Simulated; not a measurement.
# Carriers in CeO2, part 2 of 3

How do electrons and holes move in CeO2? Find the band edges, their curvature and the transport coefficients against doping.

DFT PBEsol, scalar-relativistic, plane waves, PAW; PAW set soft_1.

So far, gap on the ground-state mesh (eV): step 2 (a first look on a coarse mesh) 2.07; step 3 (relaxing cell and atoms, k-mesh 8×8×8, smearing width 0.02 eV) 1.97. The relaxed cell has a = 5.399 Å (conventional setting).

### 5. Band mesh and path

A mesh of 18×18×18 points at fixed density shows where the extrema lie and feeds the interpolation.

Input file input.yaml:

```yaml
crystal:
  lattice:
    - [0.0, 2.6992711128, 2.6992711128]
    - [2.6992711128, 0.0, 2.6992711128]
    - [2.6992711128, 2.6992711128, 0.0]
  atoms:
    - { symbol: Ce, position: [0.0, 0.0, 0.0] }
    - { symbol: O, position: [0.25, 0.25, 0.25] }
    - { symbol: O, position: [0.75, 0.75, 0.75] }
kpoints:
  mp_grid: { grid: [8, 8, 8] }
  band_path:
    path:
      - [[0.0, 0.0, 0.0], [0.5, 0.0, 0.5], [0.625, 0.25, 0.625]]
      - [[0.375, 0.375, 0.75], [0.0, 0.0, 0.0], [0.5, 0.5, 0.5], [0.5, 0.25, 0.75], [0.5, 0.0, 0.5]]
    npoints: 8
hamiltonian:
  xc: pbesol
  pseudopotentials: { kind: paw, paw: { folder: soft_1 }, xc_functional: pbe }
scf:
  occupations: { method: gaussian, width: 0.01 }
  n_extra_bands: 9
output:
  eigenvalues: true
  boltztrap: { nscf_kmesh: [18, 18, 18] }
basis:
  ecutwfc: 600.0
checkpoint:
  read: start.run
  write: ck
  compress: false
  write_wavefunctions: false
  write_every: 100000
```

Launch:

```sh
dft run input.yaml --threads 8 --pin off --max-ram 16384MiB --backend cpu --events-out ev --progress --plain --runs-dir out
```

Numbers of over 12 decimals in the logs are rounded to 6 here.

Output:

```text
Warning: checkpoint.read: basis.xc_grid differs: saved 2, current 1 (points along each axis for each point of the dense box; where the key is left out runs that use forces, runs that use the stress, dielectric runs by a finite field, finite-displacement phonons, runs of phonons.displacement_patterns under a GGA or a meta-GGA, phonons by method: dfpt, dielectric runs by the response, runs on support functions, runs on [...]
[...]
Crystal: 3 atoms, lattice volume = 39.334 Å³
Basis set: ecut = 600 eV, 1363 PW (Γ)
Bands: 21, of which v1, the nominal top of the filled ones, is band 12 counted from 1 (11 counted from 0)
Symmetry: 48 space group operations
[...]
k-points: 29 of 512
[...]
SCF iter   1: F=—  HF=-7612.126895 eV  |F-HF|=—  |Δ(HF+E_count)|=         —  Δρ=4.23e-7  dr2=1.92e-11  ethr=5.50e-8  ⟨swp⟩=3.2  Hψ=4371  notcnv=0
eigensolver tolerance schedule: the retry pair's looser diagonalisation over-reported the residual by 685870.57 of it (diagonalisation noise at an unbounded share of the residual, at the tolerance the schedule requests for it); recorded, not acted on — ethr = c·dr2/N_el stays at c = 1.0e-1
[...]
SCF iter   2: F=-7612.126895 eV  HF=-7612.126895 eV  |F-HF|=5.64e-11  |Δ(HF+E_count)|=  6.12e-10  Δρ=4.13e-7  dr2=6.20e-11  ethr=1.00e-12  ⟨swp⟩=4.6  Hψ=1842  notcnv=0
SCF 1 converged in 2 iterations: F = -7612.126895 eV  dr2 = 6.20e-11
[...]
NSCF: frozen V_eff on 50 k-points
[...]
SCF converged after 2 iterations
Free energy (F): -7612.126895 eV
[...]
Internal energy: -7612.126895 eV  (E = F + TS)
E sigma→0 (E₀):  -7612.126895 eV
Fermi energy:    11.767307 eV
[...]
--- Band table (eV; the first three rows and the last of 29) ---
  k-point 0: bands = [... 8 lower, 6.8084, 10.1371, 10.1371, 10.1371, 13.0814, 13.0814, 13.0814, 13.3600, ... 5 higher]
  k-point 1: bands = [... 8 lower, 7.2164, 9.9915, 10.0789, 10.0789, 13.0654, 13.0654, 13.0829, 13.3796, ... 5 higher]
  k-point 2: bands = [... 8 lower, 8.1714, 9.7365, 9.9737, 9.9737, 13.0146, 13.0146, 13.0864, 13.2787, ... 5 higher]
  k-point 28: bands = [... 8 lower, 9.6999, 9.6999, 10.0171, 10.0792, 12.8266, 12.9539, 12.9539, 13.2011, ... 5 higher]
```

Wall time 1.5 s (8 threads of Arm Neoverse V2, shared host); peak memory 0.41 GiB; 9.3 s of CPU time.

Electronic bands along the path, in eV, zero at the Fermi level of the run; v1 is the highest filled band, c1 the lowest empty one:

```
    point     v4     v3     v2     v1    c1    c2    c3    c4
        Γ  -4.96  -1.63  -1.63  -1.63  1.31  1.31  1.31  1.59
  halfway  -3.52  -3.40  -1.28  -1.28  1.15  1.33  1.33  1.47
        X  -2.19  -1.82  -1.82  -1.64  1.01  1.14  1.14  1.31
  halfway  -2.22  -2.00  -1.71  -1.62  1.07  1.11  1.15  1.31
        U  -2.46  -2.29  -1.78  -1.31  1.07  1.17  1.19  1.31
jump to K  -2.46  -2.29  -1.78  -1.31  1.07  1.17  1.19  1.31
  halfway  -3.22  -2.57  -2.19  -1.15  1.16  1.26  1.34  1.56
        Γ  -4.96  -1.63  -1.63  -1.63  1.31  1.31  1.31  1.59
  halfway  -3.60  -2.03  -1.79  -1.79  1.25  1.25  1.32  1.51
        L  -2.28  -2.24  -1.80  -1.80  0.98  1.18  1.18  1.32
  halfway  -3.19  -2.12  -1.90  -1.21  1.03  1.17  1.26  1.31
        W  -2.07  -2.07  -1.75  -1.69  1.06  1.19  1.19  1.43
  halfway  -2.16  -1.91  -1.79  -1.66  1.10  1.12  1.15  1.31
        X  -2.19  -1.82  -1.82  -1.64  1.01  1.14  1.14  1.31
```

The path shows an indirect gap of 1.96 eV (valence top between K and Γ, conduction bottom at L). The least direct gap is 2.05 eV.

### 6. Search between mesh points

An extremum need not lie on a mesh point. Small steps around each candidate give slope and curvature, and a Newton step moves towards the true extremum.

input.yaml, the sections that differ from step 5:

```yaml
kpoints:
  mp_grid: { grid: [8, 8, 8] }
output:
  eigenvalues: true
  eigenstates:
    kpoints:
      - [0.0, 0.277777778, -0.277777778]
      - [0.0, 0.301834039, -0.253721517]
      - [0.024056261, 0.277777778, -0.253721517]
      - [0.024056261, 0.301834039, -0.277777778]
      - [0.017010345, 0.294788123, -0.243757087]
      - [-0.017010345, 0.294788123, -0.277777778]
      - [0.017010345, 0.311798469, -0.260767432]
      - [-0.017010345, 0.277777778, -0.260767432]
      - [0.034020691, 0.294788123, -0.260767432]
      - [0.0, 0.260767432, -0.260767432]
      - [0.0, 0.253721517, -0.301834039]
      - [-0.024056261, 0.277777778, -0.301834039]
      - [-0.024056261, 0.253721517, -0.277777778]
      - [-0.017010345, 0.260767432, -0.311798469]
      - [0.017010345, 0.260767432, -0.277777778]
      - [-0.017010345, 0.243757087, -0.294788123]
      - [0.017010345, 0.277777778, -0.294788123]
      - [-0.034020691, 0.260767432, -0.294788123]
      - [0.0, 0.294788123, -0.294788123]
# crystal, hamiltonian, scf, basis, checkpoint: as in step 5
```

Output:

```text
[...]
Crystal: 3 atoms, lattice volume = 39.334 Å³
Basis set: ecut = 600 eV, 1363 PW (Γ)
Bands: 21, of which v1, the nominal top of the filled ones, is band 12 counted from 1 (11 counted from 0)
Symmetry: 48 space group operations
[...]
k-points: 29 of 512
[...]
SCF iter   2: F=-7612.126895 eV  HF=-7612.126895 eV  |F-HF|=5.64e-11  |Δ(HF+E_count)|=  6.12e-10  Δρ=4.13e-7  dr2=6.20e-11  ethr=1.00e-12  ⟨swp⟩=4.6  Hψ=1842  notcnv=0
SCF 1 converged in 2 iterations: F = -7612.126895 eV  dr2 = 6.20e-11
[...]
SCF converged after 2 iterations
Free energy (F): -7612.126895 eV
[...]
Internal energy: -7612.126895 eV  (E = F + TS)
E sigma→0 (E₀):  -7612.126895 eV
Fermi energy:    11.767307 eV
[...]
--- Band table (eV; the first three rows and the last of 29) ---
  k-point 0: bands = [... 8 lower, 6.8084, 10.1371, 10.1371, 10.1371, 13.0814, 13.0814, 13.0814, 13.3600, ... 5 higher]
  k-point 1: bands = [... 8 lower, 7.2164, 9.9915, 10.0789, 10.0789, 13.0654, 13.0654, 13.0829, 13.3796, ... 5 higher]
  k-point 2: bands = [... 8 lower, 8.1714, 9.7365, 9.9737, 9.9737, 13.0146, 13.0146, 13.0864, 13.2787, ... 5 higher]
  k-point 28: bands = [... 8 lower, 9.6999, 9.6999, 10.0171, 10.0792, 12.8266, 12.9539, 12.9539, 13.2011, ... 5 higher]
```

Run time: 0.59 s. Hardware: 8 threads; peak memory 0.38 GiB; 2.6 s of CPU time.

### 7. Locating the extrema

input.yaml, the sections that differ from step 6:

```yaml
output:
  eigenvalues: true
  eigenstates:
    kpoints:
      - [0.0, 0.269137307, -0.269137307]
      - [0.0, 0.277156061, -0.261118554]
      - [0.008018754, 0.269137307, -0.261118554]
      - [0.008018754, 0.277156061, -0.269137307]
      - [0.005670115, 0.274807422, -0.257797077]
      - [-0.005670115, 0.274807422, -0.269137307]
      - [0.005670115, 0.280477538, -0.263467192]
      - [-0.005670115, 0.269137307, -0.263467192]
      - [0.01134023, 0.274807422, -0.263467192]
      - [0.0, 0.263467192, -0.263467192]
      - [0.0, 0.261118554, -0.277156061]
      - [-0.008018754, 0.269137307, -0.277156061]
      - [-0.008018754, 0.261118554, -0.269137307]
      - [-0.005670115, 0.263467192, -0.280477538]
      - [0.005670115, 0.263467192, -0.269137307]
      - [-0.005670115, 0.257797077, -0.274807422]
      - [0.005670115, 0.269137307, -0.274807422]
      - [-0.01134023, 0.263467192, -0.274807422]
      - [0.0, 0.274807422, -0.274807422]
# crystal, kpoints, hamiltonian, scf, basis, checkpoint: as in step 6
```

Output:

```text
[...]
Crystal: 3 atoms, lattice volume = 39.334 Å³
Basis set: ecut = 600 eV, 1363 PW (Γ)
Bands: 21, of which v1, the nominal top of the filled ones, is band 12 counted from 1 (11 counted from 0)
Symmetry: 48 space group operations
[...]
k-points: 29 of 512
[...]
--- Band table (eV; the first three rows and the last of 29) ---
  k-point 0: bands = [... 8 lower, 6.8084, 10.1371, 10.1371, 10.1371, 13.0814, 13.0814, 13.0814, 13.3600, ... 5 higher]
  k-point 1: bands = [... 8 lower, 7.2164, 9.9915, 10.0789, 10.0789, 13.0654, 13.0654, 13.0829, 13.3796, ... 5 higher]
  k-point 2: bands = [... 8 lower, 8.1714, 9.7365, 9.9737, 9.9737, 13.0146, 13.0146, 13.0864, 13.2787, ... 5 higher]
  k-point 28: bands = [... 8 lower, 9.6999, 9.6999, 10.0171, 10.0792, 12.8266, 12.9539, 12.9539, 13.2011, ... 5 higher]
[key lines of the parts left out:]
SCF converged after 2 iterations
Free energy (F): -7612.126895 eV
Fermi energy:    11.767307 eV
```

The job ended after 0.59 s (8 threads; peak memory 0.37 GiB; 2.6 s of CPU time).

### 8. Curvature at the band edges

Central differences along 13 directions give the curvature at each extremum. Two step lengths are used, which the caption names.

input.yaml, the sections that differ from step 7:

```yaml
output:
  eigenvalues: true
  eigenstates:
    kpoints:
      - [0.0, 0.0, -0.5]
      - [0.0, 0.003436819, -0.496563181]
      - [0.003436819, 0.0, -0.496563181]
      - [0.003436819, 0.003436819, -0.5]
      - [0.002430198, 0.002430198, -0.495139604]
      - [-0.002430198, 0.002430198, -0.5]
      - [0.002430198, 0.004860396, -0.497569802]
      - [-0.002430198, 0.0, -0.497569802]
      [... 151 more points cut here ...]
# crystal, kpoints, hamiltonian, scf, basis, checkpoint: as in step 7
```

Output:

```text
[...]
Crystal: 3 atoms, lattice volume = 39.334 Å³
Basis set: ecut = 600 eV, 1363 PW (Γ)
Bands: 21, of which v1, the nominal top of the filled ones, is band 12 counted from 1 (11 counted from 0)
Symmetry: 48 space group operations
[...]
k-points: 29 of 512
[...]
SCF iter   2: F=-7612.126895 eV  HF=-7612.126895 eV  |F-HF|=5.64e-11  |Δ(HF+E_count)|=  6.12e-10  Δρ=4.13e-7  dr2=6.20e-11  ethr=1.00e-12  ⟨swp⟩=4.6  Hψ=1842  notcnv=0
SCF 1 converged in 2 iterations: F = -7612.126895 eV  dr2 = 6.20e-11
[...]
SCF converged after 2 iterations
Free energy (F): -7612.126895 eV
[...]
Internal energy: -7612.126895 eV  (E = F + TS)
E sigma→0 (E₀):  -7612.126895 eV
Fermi energy:    11.767307 eV
[...]
--- Band table (eV; the first three rows and the last of 29) ---
  k-point 0: bands = [... 8 lower, 6.8084, 10.1371, 10.1371, 10.1371, 13.0814, 13.0814, 13.0814, 13.3600, ... 5 higher]
  k-point 1: bands = [... 8 lower, 7.2164, 9.9915, 10.0789, 10.0789, 13.0654, 13.0654, 13.0829, 13.3796, ... 5 higher]
  k-point 2: bands = [... 8 lower, 8.1714, 9.7365, 9.9737, 9.9737, 13.0146, 13.0146, 13.0864, 13.2787, ... 5 higher]
  k-point 28: bands = [... 8 lower, 9.6999, 9.6999, 10.0171, 10.0792, 12.8266, 12.9539, 12.9539, 13.2011, ... 5 higher]
```

Run time: 1.2 s. Hardware: 8 threads; peak memory 0.39 GiB.

Numbers from this step:

| Item | Value |
| --- | --- |
| gap | 1.957 eV |
| least direct gap at the extrema | 2.052 eV |

Principal masses from central differences at 0.008 and 0.03 1/Å; none where several bands meet, where no mass tensor could be fitted or where the gap at the point is too small for a parabola. Band extrema:

```
      band     point  k1      k2       k3  valleys in the zone  degeneracy  E - E_VBM (eV)  direct gap there (eV)  m1 (m_e)  m2 (m_e)  m3 (m_e)  DOS mass of one valley (m_e)  conductivity mass (m_e)  non-parabolicity (1/eV)
conduction         L   0       0     -0.5                    4           1           1.957                  2.786       1.3      10.6      10.6                          5.28                     3.13                        -
conduction         X   0    -0.5     -0.5                    3           1           1.986                  2.649      2.45      2.45      8.99                          3.78                     3.23                        -
   valence  Γ-K 0.72   0  0.2692  -0.2692                   12           1               0                  2.052      1.07      1.27      1.96                          1.39                     1.35                        -
```

Cartesian directions of the cell. Directional masses, by row:

```
      band     point  branch from the edge  offset from the edge (eV)  m along 100 (m_e)  m along 010 (m_e)  m along 001 (m_e)  m along 110 (m_e)  m along 101 (m_e)  m along 011 (m_e)  m along 111 (m_e)
conduction         L                     1                          0               3.13               3.13               3.13               1.84               10.6               10.6               5.91
conduction         X                     1                          0               8.94               2.45               2.45               3.85               3.85               2.45               3.24
   valence  Γ-K 0.72                     1                          0               1.07               1.55               1.55               1.27               1.27               1.96               1.54
```

Band alignment, in eV, zero at the valence-band maximum:

```
                  energy (eV)
    conduction L         1.96
    conduction X         1.99
valence Γ-K 0.72         0.00
```

The refined gap is 1.957 eV, 11 meV under the value on the ground-state mesh, which misses an extremum. Spin–orbit coupling is left out, and with these heavy atoms it can move the edges and change the masses.

[end of part 2 of 3]

[Launcher and loader lines and one remark on files are left out of these logs.]

[Logs are printed without paths, hosts, clocks, repeated set-up lines and the standing remarks that a program may print on its own settings, such as how far it seeks lower states.]

[Hosts, paths, dates, database ids (printed as entryN), source tags and the programs' standing remarks are cut or masked in the printed files.]
